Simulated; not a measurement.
# YCo5: parallel and opposed starts

A self-consistent run ends on one state, which hangs on the start. Several orders of YCo5 are therefore started and their energies compared.

Main program and level: unnamed code; PBEsol; plane-wave spin-polarised DFT, collinear, default PAW files, self-consistent single point.

**1. The structure**

It takes space group P6/mmm (No. 191, hexagonal). The conventional cell has a = 4.942 Å, b = 4.942 Å, c = 3.976 Å, α = 90.00°, β = 90.00°, γ = 120.00°. Nearest to Y lie 18 Co at 2.85 to 3.17 Å. Co has 9 Co at 2.45 to 2.85 Å and 3 Y at 2.85 Å nearest. Co has 8 Co at 2.45 to 2.47 Å and 4 Y at 3.17 Å nearest. Farther neighbours are not listed.

**2. Order 1, typed as ferro +++++**

The first start has every moment pointing the same way.

input.yaml

```yaml
crystal:
  lattice:
    - [4.942, 0.0, 0.0]
    - [-2.471, 4.2798975455, 0.0]
    - [0.0, 0.0, 3.976]
  atoms:
    - { symbol: "Y", position: [0.0, 0.0, 0.0] }
    - { symbol: Co, position: [0.3333333333, 0.6666666667, 0.0], spin: 2.0 }
    - { symbol: Co, position: [0.6666666667, 0.3333333333, 0.0], spin: 2.0 }
    - { symbol: Co, position: [0.5, 0.0, 0.5], spin: 2.0 }
    - { symbol: Co, position: [0.5, 0.5, 0.5], spin: 2.0 }
    - { symbol: Co, position: [0.0, 0.5, 0.5], spin: 2.0 }
magnetization:
  spin_polarized: true
kpoints:
  mp_grid: { grid: [10, 10, 10] }
hamiltonian:
  xc: pbesol
scf:
  occupations: { method: fermi_dirac, width: 0.1 }
  lower_state_search: "off"
checkpoint:
  write: ground.run
  compress: false
  write_wavefunctions: false
  write_every: 100000
```

Run with:

```
$ dft run input.yaml --threads 4 --pin off --max-ram 15360MiB --backend cpu --events-out ev --progress --plain --runs-dir out
```

Numbers of over 12 decimals in the logs are rounded to 6 here.

What it wrote:

```text
Engine: dft, aarch64-unknown-linux-gnu
Pseudopotentials: kind: paw
Pseudopotential: Y, paw, valence charge 11, recommended cutoff 420 eV (normal), Y.paw
Pseudopotential: Co, paw, valence charge 17, recommended cutoff 420 eV (normal), Co.paw
Functional definition: PBEsol
  exchange = pbesol_x
  correlation = pbesol_c
Crystal: 6 atoms, lattice volume = 84.097 Å³
Basis set: ecut = 420 eV, 1675 PW (Γ)
Bands: 64, of which v1, the nominal top of the filled ones, is band 48 counted from 1 (47 counted from 0)
Symmetry: 24 space group operations
Space group: P6/mmm (ITA 191), of the structure as read, at distance tolerance 4.4e-5 Å
Magnetic group: BNS 191.233 (UNI 1463), of the structure as read, at distance tolerance 4.4e-5 Å
k-points: 84 of 1000
Non-local potential: Y, projectors of the file, l = 0: 3, l = 1: 2, l = 2: 2, l = 3: 1
Non-local potential: Co, projectors of the file, l = 0: 3, l = 1: 2, l = 2: 3, l = 3: 1
PAW form: soft (Blöchl's): semilocal exchange-correlation on the pseudo side does not see the compensation charge
PAW frozen core: Y, regenerated for the run's functional, and the local potential with it (the file was generated under x = pbe(κ = 0.804, μ = 0.219515), c = pbe(β = 0.066725))
PAW frozen core: Co, regenerated for the run's functional, and the local potential with it (the file was generated under x = pbe(κ = 0.804, μ = 0.219515), c = pbe(β = 0.066725))
PAW one-centre angular grid: Y, 590 points (default); XC on 64 Gauss nodes
PAW one-centre angular grid: Co, 590 points (default); XC on 64 Gauss nodes
Initial density: superposition of atomic densities (chi_scale 0.1, normalization cell, long waves kept (reshape's long-wave potential 0.00 eV rms))
Starting moments: Σ|m| = 10 μB on 5 of 6 sites
Initial wavefunctions: pseudopotential atomic-orbital guess
Functional: x = pbesol(κ = 0.804, μ = 0.123457), c = pbesol(β = 0.046)
SCF iter   1: F=—  HF=-29261.076383 eV  |F-HF|=—  |Δ(HF+E_count)|=         —  Δρ=6.41e-2 (↑6.11e-2 ↓6.41e-2)  dr2=6.78e0  dr2_m=5.43e-1  M=7.878 μB ∫|m|=8.560 μB  β_m=0.30  ethr=3.10e-3  ⟨swp⟩=5.6  Hψ=32757  notcnv=0  defer=155
preconditioner: auto → Kerker (q_TF=auto, 2.789 Å⁻¹)  [metal: Δε(μ)=0.003 eV  Ē_g=8.789 eV  σ=0.100 eV  W_gap=0.01  n_scr=26 (ndim 8)  ℏωp=29.8 eV  f_vac=0.000  D(μ)=9.05/eV (n_scr^D=136)]
spin=Collinear: Kerker preconditioning applied to the charge; magnetization (m = ρ↑ − ρ↓) channel mixes plain (no charge-response kernel on spin).
SCF iter   2: F=—  HF=-29260.851098 eV  |F-HF|=—  |Δ(HF+E_count)|=   2.25e-1  Δρ=9.65e-2 (↑2.88e-2 ↓9.65e-2)  dr2=9.91e0  dr2_m=1.28e0  M=7.481 μB ∫|m|=8.258 μB  β_m=0.30  ethr=3.10e-3  ⟨swp⟩=2.0  Hψ=18176  notcnv=0  defer=541
SCF iter   3: F=—  HF=-29260.866105 eV  |F-HF|=—  |Δ(HF+E_count)|=   1.50e-2  Δρ=9.14e-2 (↑2.17e-2 ↓9.14e-2)  dr2=8.51e0  dr2_m=1.30e0  M=7.262 μB ∫|m|=8.204 μB  β_m=0.30  ethr=3.10e-3  ⟨swp⟩=2.0  Hψ=14832  notcnv=0  defer=542
SCF iter   4: F=—  HF=-29260.626739 eV  |F-HF|=—  |Δ(HF+E_count)|=   2.39e-1  Δρ=1.29e-2 (↑1.18e-2 ↓1.29e-2)  dr2=5.06e-1  dr2_m=5.91e-2  M=7.301 μB ∫|m|=8.317 μB  β_m=0.30  ethr=3.10e-3  ⟨swp⟩=2.0  Hψ=13799  notcnv=0  defer=634
SCF iter   5: F=—  HF=-29260.686222 eV  |F-HF|=—  |Δ(HF+E_count)|=   5.95e-2  Δρ=5.33e-2 (↑1.17e-2 ↓5.33e-2)  dr2=2.79e0  dr2_m=4.09e-1  M=7.233 μB ∫|m|=8.314 μB  β_m=0.30  ethr=5.27e-4  ⟨swp⟩=2.2  Hψ=16408  notcnv=0  defer=633
SCF iter   6: F=—  HF=-29260.580920 eV  |F-HF|=—  |Δ(HF+E_count)|=   1.05e-1  Δρ=1.07e-2 (↑6.20e-3 ↓1.07e-2)  dr2=1.53e-1  dr2_m=1.98e-2  M=7.192 μB ∫|m|=8.352 μB  β_m=0.30  ethr=5.27e-4  ⟨swp⟩=2.0  Hψ=13651  notcnv=0  defer=618
SCF iter   7: F=—  HF=-29260.561145 eV  |F-HF|=—  |Δ(HF+E_count)|=   1.98e-2  Δρ=1.07e-2 (↑3.60e-3 ↓1.07e-2)  dr2=8.09e-2  dr2_m=2.58e-2  M=7.190 μB ∫|m|=8.415 μB  β_m=0.30  ethr=1.60e-4  ⟨swp⟩=2.4  Hψ=15494  notcnv=0  defer=619
Mixer restart at iter 7: flushing history
spin-set hold released at iteration 7 (site moments contracting): the magnetisation degrees of freedom join the quasi-Newton model from the next iteration; the mixer history was flushed
SCF iter   8: F=—  HF=-29260.581199 eV  |F-HF|=—  |Δ(HF+E_count)|=   2.01e-2  Δρ=1.83e-2 (↑5.66e-3 ↓1.83e-2)  dr2=3.96e-1  dr2_m=3.54e-2  M=7.201 μB ∫|m|=8.449 μB  β_m=0.16  ethr=8.43e-5  ⟨swp⟩=2.1  Hψ=13621  notcnv=0  defer=619  recentre
SCF iter   9: F=—  HF=-29260.567680 eV  |F-HF|=—  |Δ(HF+E_count)|=   1.35e-2  Δρ=9.05e-3 (↑2.78e-3 ↓9.05e-3)  dr2=5.78e-2  dr2_m=1.82e-2  M=7.177 μB ∫|m|=8.432 μB  β_m=0.07  ethr=8.43e-5  ⟨swp⟩=2.0  Hψ=12666  notcnv=0  defer=619
[...]
SCF iter  11: F=—  HF=-29260.578352 eV  |F-HF|=—  |Δ(HF+E_count)|=   6.48e-3  Δρ=1.42e-3 (↑1.03e-3 ↓1.42e-3)  dr2=6.59e-4  dr2_m=1.07e-3  M=7.147 μB ∫|m|=8.489 μB  β_m=0.50  ethr=3.83e-6  ⟨swp⟩=2.0  Hψ=16325  notcnv=0  defer=616
SCF iter  12: F=—  HF=-29260.579858 eV  |F-HF|=—  |Δ(HF+E_count)|=   1.51e-3  Δρ=2.19e-3 (↑2.88e-4 ↓2.19e-3)  dr2=4.27e-3  dr2_m=8.23e-4  M=7.138 μB ∫|m|=8.527 μB  β_m=0.48  ethr=6.87e-7  ⟨swp⟩=2.0  Hψ=18109  notcnv=0  defer=616
SCF iter  13: F=—  HF=-29260.579724 eV  |F-HF|=—  |Δ(HF+E_count)|=   1.34e-4  Δρ=4.98e-4 (↑4.98e-4 ↓1.78e-4)  dr2=1.59e-4  dr2_m=5.60e-5  M=7.131 μB ∫|m|=8.535 μB  β_m=0.64  ethr=6.87e-7  ⟨swp⟩=2.0  Hψ=14325  notcnv=0  defer=616
SCF iter  14: F=—  HF=-29260.579771 eV  |F-HF|=—  |Δ(HF+E_count)|=   4.64e-5  Δρ=2.40e-4 (↑2.40e-4 ↓1.74e-4)  dr2=9.65e-5  dr2_m=9.27e-6  M=7.133 μB ∫|m|=8.542 μB  β_m=0.82  ethr=1.66e-7  ⟨swp⟩=2.0  Hψ=13966  notcnv=0  defer=616
SCF iter  15: F=—  HF=-29260.579764 eV  |F-HF|=—  |Δ(HF+E_count)|=   7.18e-6  Δρ=1.66e-4 (↑6.18e-5 ↓1.66e-4)  dr2=2.88e-5  dr2_m=2.40e-6  M=7.135 μB ∫|m|=8.549 μB  β_m=0.91  ethr=1.01e-7  ⟨swp⟩=1.5  Hψ=11653  notcnv=0  defer=616
SCF iter  16: F=—  HF=-29260.579765 eV  |F-HF|=—  |Δ(HF+E_count)|=   9.85e-7  Δρ=8.19e-5 (↑4.63e-5 ↓8.19e-5)  dr2=8.03e-6  dr2_m=3.64e-7  M=7.136 μB ∫|m|=8.549 μB  β_m=0.96  ethr=3.00e-8  ⟨swp⟩=1.0  Hψ=10189  notcnv=0  defer=611
SCF iter  17: F=—  HF=-29260.579764 eV  |F-HF|=—  |Δ(HF+E_count)|=   4.77e-7  Δρ=1.08e-4 (↑1.77e-5 ↓1.08e-4)  dr2=1.17e-5  dr2_m=1.61e-6  M=7.136 μB ∫|m|=8.549 μB  β_m=0.98  ethr=8.37e-9  ⟨swp⟩=2.3  Hψ=13244  notcnv=0  defer=611
SCF iter  18: F=—  HF=-29260.579764 eV  |F-HF|=—  |Δ(HF+E_count)|=   7.19e-8  Δρ=4.60e-5 (↑2.65e-5 ↓4.60e-5)  dr2=2.76e-6  dr2_m=1.02e-7  M=7.135 μB ∫|m|=8.549 μB  β_m=0.84  ethr=8.37e-9  ⟨swp⟩=1.1  Hψ=10165  notcnv=0  defer=611
SCF iter  19: F=—  HF=-29260.579764 eV  |F-HF|=—  |Δ(HF+E_count)|=   2.78e-7  Δρ=1.05e-5 (↑5.19e-6 ↓1.05e-5)  dr2=1.50e-7  dr2_m=6.50e-9  M=7.135 μB ∫|m|=8.549 μB  β_m=0.92  ethr=2.87e-9  ⟨swp⟩=1.1  Hψ=10331  notcnv=0  defer=611
SCF iter  20: F=-29260.579764 eV  HF=-29260.579764 eV  |F-HF|=5.40e-9  |Δ(HF+E_count)|=   8.76e-9  Δρ=1.84e-6 (↑1.24e-6 ↓1.84e-6)  dr2=6.66e-9  dr2_m=2.03e-10  M=7.136 μB ∫|m|=8.549 μB  ethr=1.04e-10  ⟨swp⟩=2.0  Hψ=19509  notcnv=0
SCF 1 converged in 20 iterations: F = -29260.579764 eV  dr2 = 6.66e-9
  greatest PAW one-centre occupation: 1.001 electrons in one spin orbital (limit 2), on the Co atom at site 2 (counted from 0), in its partial waves of l = 1
SCF converged after 20 iterations
Magnetization: 7.1355 μB (51.5678 up, 44.4322 down)
Absolute magnetization: 8.5496 μB (∫|ρ↑−ρ↓|, with the PAW one-centre terms)
Spin contamination: 0.2713 ħ² per cell (⟨S²⟩ above its minimum at these occupations)
Per-site moments (μB) at R_I (Å): [(-0.170303, 1.176972), (1.549521, 1.009355), (1.549521, 1.009355), (1.572369, 1.009355), (1.572369, 1.009355), (1.572369, 1.009355)]
Free energy (F): -29260.579764 eV
Harris-Foulkes:  -29260.579764 eV  (|F-HF|=5.40e-9)
Internal energy: -29260.274678 eV  (E = F + TS)
E sigma→0 (E₀):  -29260.427221 eV
Entropy (-TS):   -0.305086 eV (-50.848 meV/atom)
Fermi energy:    15.461898 eV
--- Per-component energies (eV) ---
  E_band       = -1533.384969
  E_kinetic    = 2574.363684
  E_local      = -17834.970987  (includes V_loc(G=0)·N_el)
  E_nonlocal   = 2330.505567
  E_hartree    = 7554.632082
  E_xc         = -959.277416
  E_vxc        = -1219.102577  (∫ρ·V_xc dr)
  E_paw        = -10188.000375  (= ΣΔE_a)
  E_vpaw       = -2493.432990  (= ΣTr[D̂ρ^β])
  E_aug_tail   = 0.000353  (compensation charges beyond the density's cutoff)
  E_ewald      = -12738.618455
  E_core_change = 1.090869  (= ΣΔE_core)
  E_smearing   = -0.305086  (= −TS)
  E_closure    = -0.000000  (closes the sum)
  Σ components = -29260.579764   (vs F -29260.579764, Δ=0.00e0)
```

It took 19 s on 4 threads of Arm Neoverse V2, shared host; peak memory 0.88 GiB; 74 s of CPU time.

Site moment by atom:

```tsv
atom	site moment (μB)
Y1	-0.17
Co2	1.55
Co3	1.55
Co4	1.57
Co5	1.57
Co6	1.57
```

The run ends ferromagnetic, with moments up to 1.57 μB.

**3. Order 2, typed as ferri +++−−**

Now an order with opposed moments, at the same cutoff and smearing.

Changes to input.yaml since step 2:

```diff
@@ -10,4 +10,4 @@
     - { symbol: Co, position: [0.5, 0.0, 0.5], spin: 2.0 }
-    - { symbol: Co, position: [0.5, 0.5, 0.5], spin: 2.0 }
-    - { symbol: Co, position: [0.0, 0.5, 0.5], spin: 2.0 }
+    - { symbol: Co, position: [0.5, 0.5, 0.5], spin: -2.0 }
+    - { symbol: Co, position: [0.0, 0.5, 0.5], spin: -2.0 }
 magnetization:
```

What it wrote:

```text
[...]
Crystal: 6 atoms, lattice volume = 84.097 Å³
Basis set: ecut = 420 eV, 1675 PW (Γ)
Bands: 64, of which v1, the nominal top of the filled ones, is band 48 counted from 1 (47 counted from 0)
Symmetry: 8 space group operations
[...]
k-points: 186 of 1000
[...]
Starting moments: Σ|m| = 10 μB on 5 of 6 sites
[...]
SCF iter   1: F=—  HF=-29260.310729 eV  |F-HF|=—  |Δ(HF+E_count)|=         —  Δρ=8.57e-2 (↑7.49e-2 ↓8.57e-2)  dr2=8.59e0  dr2_m=1.96e0  M=1.084 μB ∫|m|=7.182 μB  β_m=0.30  ethr=3.10e-3  ⟨swp⟩=5.1  Hψ=72662  notcnv=0  defer=705
[...]
SCF iter  81: F=—  HF=-29260.055002 eV  |F-HF|=—  |Δ(HF+E_count)|=   6.23e-2  Δρ=3.46e-2 (↑1.03e-2 ↓3.46e-2)  dr2=8.16e-1  dr2_m=2.79e-1  M=3.399 μB ∫|m|=4.573 μB  ethr=1.04e-6  ⟨swp⟩=1.0  Hψ=76571  notcnv=0
[...]
iteration 81: the SCF's residuals had fallen too slowly under its mixing. It goes on by minimising its free energy, and can end on another state than longer mixing would; under `scf.algorithm: density_mixing` no SCF does so, but by `scf.convergence.dm_fallback`
SCF iter  82: F=—  HF=-29260.537790 eV  |F-HF|=—  |Δ(HF+E_count)|=   4.83e-1  Δρ=2.97e-2 (↑2.10e-2 ↓2.97e-2)  dr2=8.07e-1  dr2_m=2.95e-1  M=6.842 μB ∫|m|=7.911 μB  ethr=1.04e-6  ⟨swp⟩=5.8  Hψ=183816  notcnv=0
[...]
SCF iter  87: F=-29260.579764 eV  HF=-29260.579764 eV  |F-HF|=1.37e-9  |Δ(HF+E_count)|=  1.09e-11  Δρ=1.39e-6 (↑6.53e-7 ↓1.39e-6)  dr2=1.13e-9  dr2_m=5.20e-10  M=7.136 μB ∫|m|=8.549 μB  ethr=1.16e-12  ⟨swp⟩=1.0  Hψ=78732  notcnv=0
SCF 1 converged in 87 iterations: F = -29260.579764 eV  dr2 = 1.13e-9
[...]
SCF converged after 87 iterations
Magnetization: 7.1355 μB (51.5678 up, 44.4322 down)
Absolute magnetization: 8.5497 μB (∫|ρ↑−ρ↓|, with the PAW one-centre terms)
[...]
Per-site moments (μB) at R_I (Å): [(-0.170307, 1.176972), (1.549529, 1.009355), (1.549529, 1.009355), (1.572368, 1.009355), (1.572376, 1.009355), (1.572376, 1.009355)]
Free energy (F): -29260.579764 eV
[...]
Internal energy: -29260.274679 eV  (E = F + TS)
E sigma→0 (E₀):  -29260.427221 eV
Entropy (-TS):   -0.305085 eV (-50.848 meV/atom)
Fermi energy:    15.461914 eV
[...]
--- Band table (eV; the first three rows and the last of 372) ---
  k-point 0 ↑: bands = [... 44 lower, 13.9009, 14.1594, 14.1594, 15.0150, 15.0150, 15.0238, 16.3912, 16.6499, ... 12 higher]
  k-point 1 ↑: bands = [... 44 lower, 13.9040, 14.1774, 14.1774, 14.8965, 14.8965, 15.0238, 16.1302, 16.3861, ... 12 higher]
  k-point 2 ↑: bands = [... 44 lower, 13.9192, 14.2529, 14.2529, 14.5839, 14.5839, 15.0239, 15.0255, 16.3681, ... 12 higher]
  k-point 185 ↓: bands = [... 44 lower, 15.5022, 15.5977, 15.6989, 15.8208, 15.8223, 16.2300, 16.4436, 16.4698, ... 12 higher]
```

Run time: 7.8 min. Hardware: 4 threads; peak memory 5.7 GiB; 30 min of CPU time.

Site moment by atom:

```tsv
atom	site moment (μB)
Y1	-0.17
Co2	1.55
Co3	1.55
Co4	1.57
Co5	1.57
Co6	1.57
```

The run ends ferromagnetic, with moments up to 1.57 μB; some typed moments turned over.

**4. Run 3 (antiferro q=(0,1/2,0) +−+−+−−+−+)**

Wavevectors q are in fractions of the reciprocal vectors of the first cell as typed.

The cell is doubled to 12 atoms to hold this order.

input.yaml, the sections that differ from step 3:

```yaml
crystal:
  lattice:
    - [4.942, 0.0, 0.0]
    - [-4.942, 8.559795091, 0.0]
    - [0.0, 0.0, 3.976]
  atoms:
    - { symbol: "Y", position: [0.0, 0.0, 0.0] }
    - { symbol: "Y", position: [0.0, 0.5, 0.0] }
    - { symbol: Co, position: [0.3333333333, 0.3333333334, 0.0], spin: 2.0 }
    - { symbol: Co, position: [0.3333333333, 0.8333333333, 0.0], spin: -2.0 }
    - { symbol: Co, position: [0.6666666667, 0.1666666666, 0.0], spin: 2.0 }
    - { symbol: Co, position: [0.6666666667, 0.6666666666, 0.0], spin: -2.0 }
    - { symbol: Co, position: [0.5, 0.0, 0.5], spin: 2.0 }
    - { symbol: Co, position: [0.5, 0.5, 0.5], spin: -2.0 }
    - { symbol: Co, position: [0.5, 0.25, 0.5], spin: -2.0 }
    - { symbol: Co, position: [0.5, 0.75, 0.5], spin: 2.0 }
    - { symbol: Co, position: [0.0, 0.25, 0.5], spin: -2.0 }
    - { symbol: Co, position: [0.0, 0.75, 0.5], spin: 2.0 }
kpoints:
  mp_grid: { grid: [10, 5, 10] }
# magnetization, hamiltonian, scf, checkpoint: as in step 3
```

What it wrote:

```text
Engine: dft, aarch64-unknown-linux-gnu
Pseudopotentials: kind: paw
Pseudopotential: Y, paw, valence charge 11, recommended cutoff 420 eV (normal), Y.paw
Pseudopotential: Co, paw, valence charge 17, recommended cutoff 420 eV (normal), Co.paw
Functional definition: PBEsol
  exchange = pbesol_x
  correlation = pbesol_c
Crystal: 12 atoms, lattice volume = 168.195 Å³
Basis set: ecut = 420 eV, 3309 PW (Γ)
Bands: 128, of which v1, the nominal top of the filled ones, is band 96 counted from 1 (95 counted from 0)
Symmetry: 4 space group operations
[...]
SCF iter  77: F=—  HF=-58520.482643 eV  |F-HF|=—  |Δ(HF+E_count)|=   3.15e-4  Δρ=7.46e-4 (↑7.12e-4 ↓7.46e-4)  dr2=2.00e-3  dr2_m=3.04e-4  M=-0.007 μB ∫|m|=13.860 μB  β_m=0.56  ethr=2.68e-8  ⟨swp⟩=2.0  Hψ=35996  notcnv=0  defer=2410
SCF iter  78: F=—  HF=-58520.482654 eV  |F-HF|=—  |Δ(HF+E_count)|=   1.10e-5  Δρ=6.97e-4 (↑6.31e-4 ↓6.97e-4)  dr2=1.96e-3  dr2_m=1.78e-4  M=-0.009 μB ∫|m|=13.865 μB  β_m=0.35  ethr=2.68e-8  ⟨swp⟩=2.0  Hψ=46912  notcnv=0  defer=2410
Error: SIGTERM received: cancelled by the caller after 78 completed SCF iterations
```

Run time: 12 min. Hardware: 4 threads; peak memory 3.1 GiB.

Residual by cycle:

cycle, log10 residual and a bar from the least value:
```
        1        1.3 ##############################
        8       -0.6 ################
       15       -1.7 ########
       22       -1.5 #########
       29        0.6 #########################
       36        0.0 ####################
       43        0.5 ########################
       50        0.3 #######################
       57        0.5 ########################
       64       -2.1 #####
       71       -1.5 #########
       78       -2.7
```

The run was cut off at its time limit.

After 78 cycles the residual stands at 0.0020.

The program's message: “Error: SIGTERM received: cancelled by the caller after 78 completed SCF iterations”

**5. Start 4: antiferro q=(1/2,1/2,1/2) +−+−+−+−−+**

The density is converged from the given moments; the state reached depends on that start.

The cell is doubled to 12 atoms to hold this order.

input.yaml, the sections that differ from step 4:

```yaml
crystal:
  lattice:
    - [9.884, 0.0, 0.0]
    - [2.471, 4.2798975455, 0.0]
    - [4.942, 0.0, 3.976]
  atoms:
    - { symbol: "Y", position: [0.0, 0.0, 0.0] }
    - { symbol: "Y", position: [0.5, 0.0, 0.0] }
    - { symbol: Co, position: [0.8333333333, 0.6666666667, 0.0], spin: 2.0 }
    - { symbol: Co, position: [0.3333333333, 0.6666666667, 0.0], spin: -2.0 }
    - { symbol: Co, position: [0.1666666667, 0.3333333333, 0.0], spin: 2.0 }
    - { symbol: Co, position: [0.6666666667, 0.3333333333, 0.0], spin: -2.0 }
    - { symbol: Co, position: [0.0, 0.0, 0.5], spin: 2.0 }
    - { symbol: Co, position: [0.5, 0.0, 0.5], spin: -2.0 }
    - { symbol: Co, position: [0.75, 0.5, 0.5], spin: 2.0 }
    - { symbol: Co, position: [0.25, 0.5, 0.5], spin: -2.0 }
    - { symbol: Co, position: [0.5, 0.5, 0.5], spin: -2.0 }
    - { symbol: Co, position: [0.0, 0.5, 0.5], spin: 2.0 }
kpoints:
  mp_grid: { grid: [5, 10, 10] }
# magnetization, hamiltonian, scf, checkpoint: as in step 4
```

What it wrote:

```text
[...]
Crystal: 12 atoms, lattice volume = 168.195 Å³
Basis set: ecut = 420 eV, 3335 PW (Γ)
Bands: 128, of which v1, the nominal top of the filled ones, is band 96 counted from 1 (95 counted from 0)
Symmetry: 2 space group operations
[...]
k-points: 141 of 500 (time reversal used)
[...]
Starting moments: Σ|m| = 20 μB on 10 of 12 sites
[...]
Free energy (F): -58520.002797 eV
[...]
Internal energy: -58519.203335 eV  (E = F + TS)
E sigma→0 (E₀):  -58519.603066 eV
Entropy (-TS):   -0.799462 eV (-66.622 meV/atom)
Fermi energy:    15.249209 eV
[...]
[key lines of the parts left out:]
SCF converged after 44 iterations
Magnetization: 0.0000 μB (96.0000 up, 96.0000 down)
```

It took 4 min on 4 threads; peak memory 3.2 GiB.

The run ends antiferromagnetic, with moments up to 1.15 μB, 96.4 meV an atom above the first run in free energy.

(Continued in part 2 of 2.)

[Logs and program files are shortened in this print: banners, set-up blocks, solver, clock and traceback lines can be left out without a mark of their own.]

[Logs are printed without paths, hosts, clocks, repeated set-up lines and the standing remarks that a program may print on its own settings, such as how far it seeks lower states.]

[Hosts, paths, dates, database ids (printed as entryN), source tags and the programs' standing remarks are cut or masked in the printed files.]

[Where a cell is said to come from a database of computed structures, the database is the Materials Project.]
